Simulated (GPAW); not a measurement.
# Calculated records

```json
{"subject": "Na2MoO4 (Fd-3m): the O K absorption edge", "lattice_ang": [[0.0, 4.5544, 4.5544], [4.5544, 0.0, 4.5544], [4.5544, 4.5544, 0.0]], "atoms": [["Mo", 0.75, 0.75, 0.75], ["Mo", 0.5, 0.5, 0.5], ["Na", 0.125, 0.625, 0.125], ["Na", 0.125, 0.125, 0.625], ["Na", 0.625, 0.125, 0.125], ["Na", 0.125, 0.125, 0.125], ["O", 0.8623, 0.8623, 0.4131], ["O", 0.3877, 0.8369, 0.3877], ["O", 0.8623, 0.8623, 0.8623], ["O", 0.8369, 0.3877, 0.3877], ["O", 0.8623, 0.4131, 0.8623], ["O", 0.3877, 0.3877, 0.8369], ["O", 0.4131, 0.8623, 0.8623], ["O", 0.3877, 0.3877, 0.3877]], "method": "X-ray absorption from dipole matrix elements to empty bands, plane-wave PAW LDA (and 1 further level or step)", "program": "GPAW 26.7.0", "settings_of_one_run": "absorber element O, edge K, core hole FCH, cutoff 500 eV, 4×4×4 k-mesh, smearing width 0.02 eV, charge keyword 0 e, hole distance 6.441 Å, k mesh spectrum 4×4×4, empty bands 125, core width tabulated 0.1559 eV", "cost": "6 runs, 6.6 min in all on 4 MPI ranks of Intel Xeon 6975P-C (Granite Rapids), shared host (the runs of this entry)", "notes": "The holes are only 6.4 Å apart, so the shape is probably not converged with cell size; no larger cell was run here. The mesh is coarse (0.30 Å⁻¹ between points), so small maxima may be mesh ripples. The structure is a published determination, not relaxed.", "results": {"absorber_and_edge": "O K, atom 7 of the ground-state input (counted from 1)", "surroundings": "1 Mo at 1.77 Å (terminal, site symmetry 3m)", "highest_intensity_below_16_ev": "1.7 eV above the zero, height 2.94", "photon_energy_of_the_zero_with_the_added_terms": "525.8 eV (raw 534.7 eV; LDA puts this hole about 4 eV below PBE, itself good to a few eV)"}}
```

[Logs are printed without paths, hosts, clocks, repeated set-up lines and the standing remarks that a program may print on its own settings, such as how far it seeks lower states.]

[Hosts, paths, dates, database ids (printed as entryN), source tags and the programs' standing remarks are cut or masked in the printed files.]

[Lists of maxima count a maximum above −3 eV only where it reaches 4 % of the highest in the window and stands out from its surroundings by 2 % of it (1.5 % where it reaches 55 %); shoulders and weaker maxima are passed over, and of the rest the first, up to two pre-edge ones and the few strongest are named.]
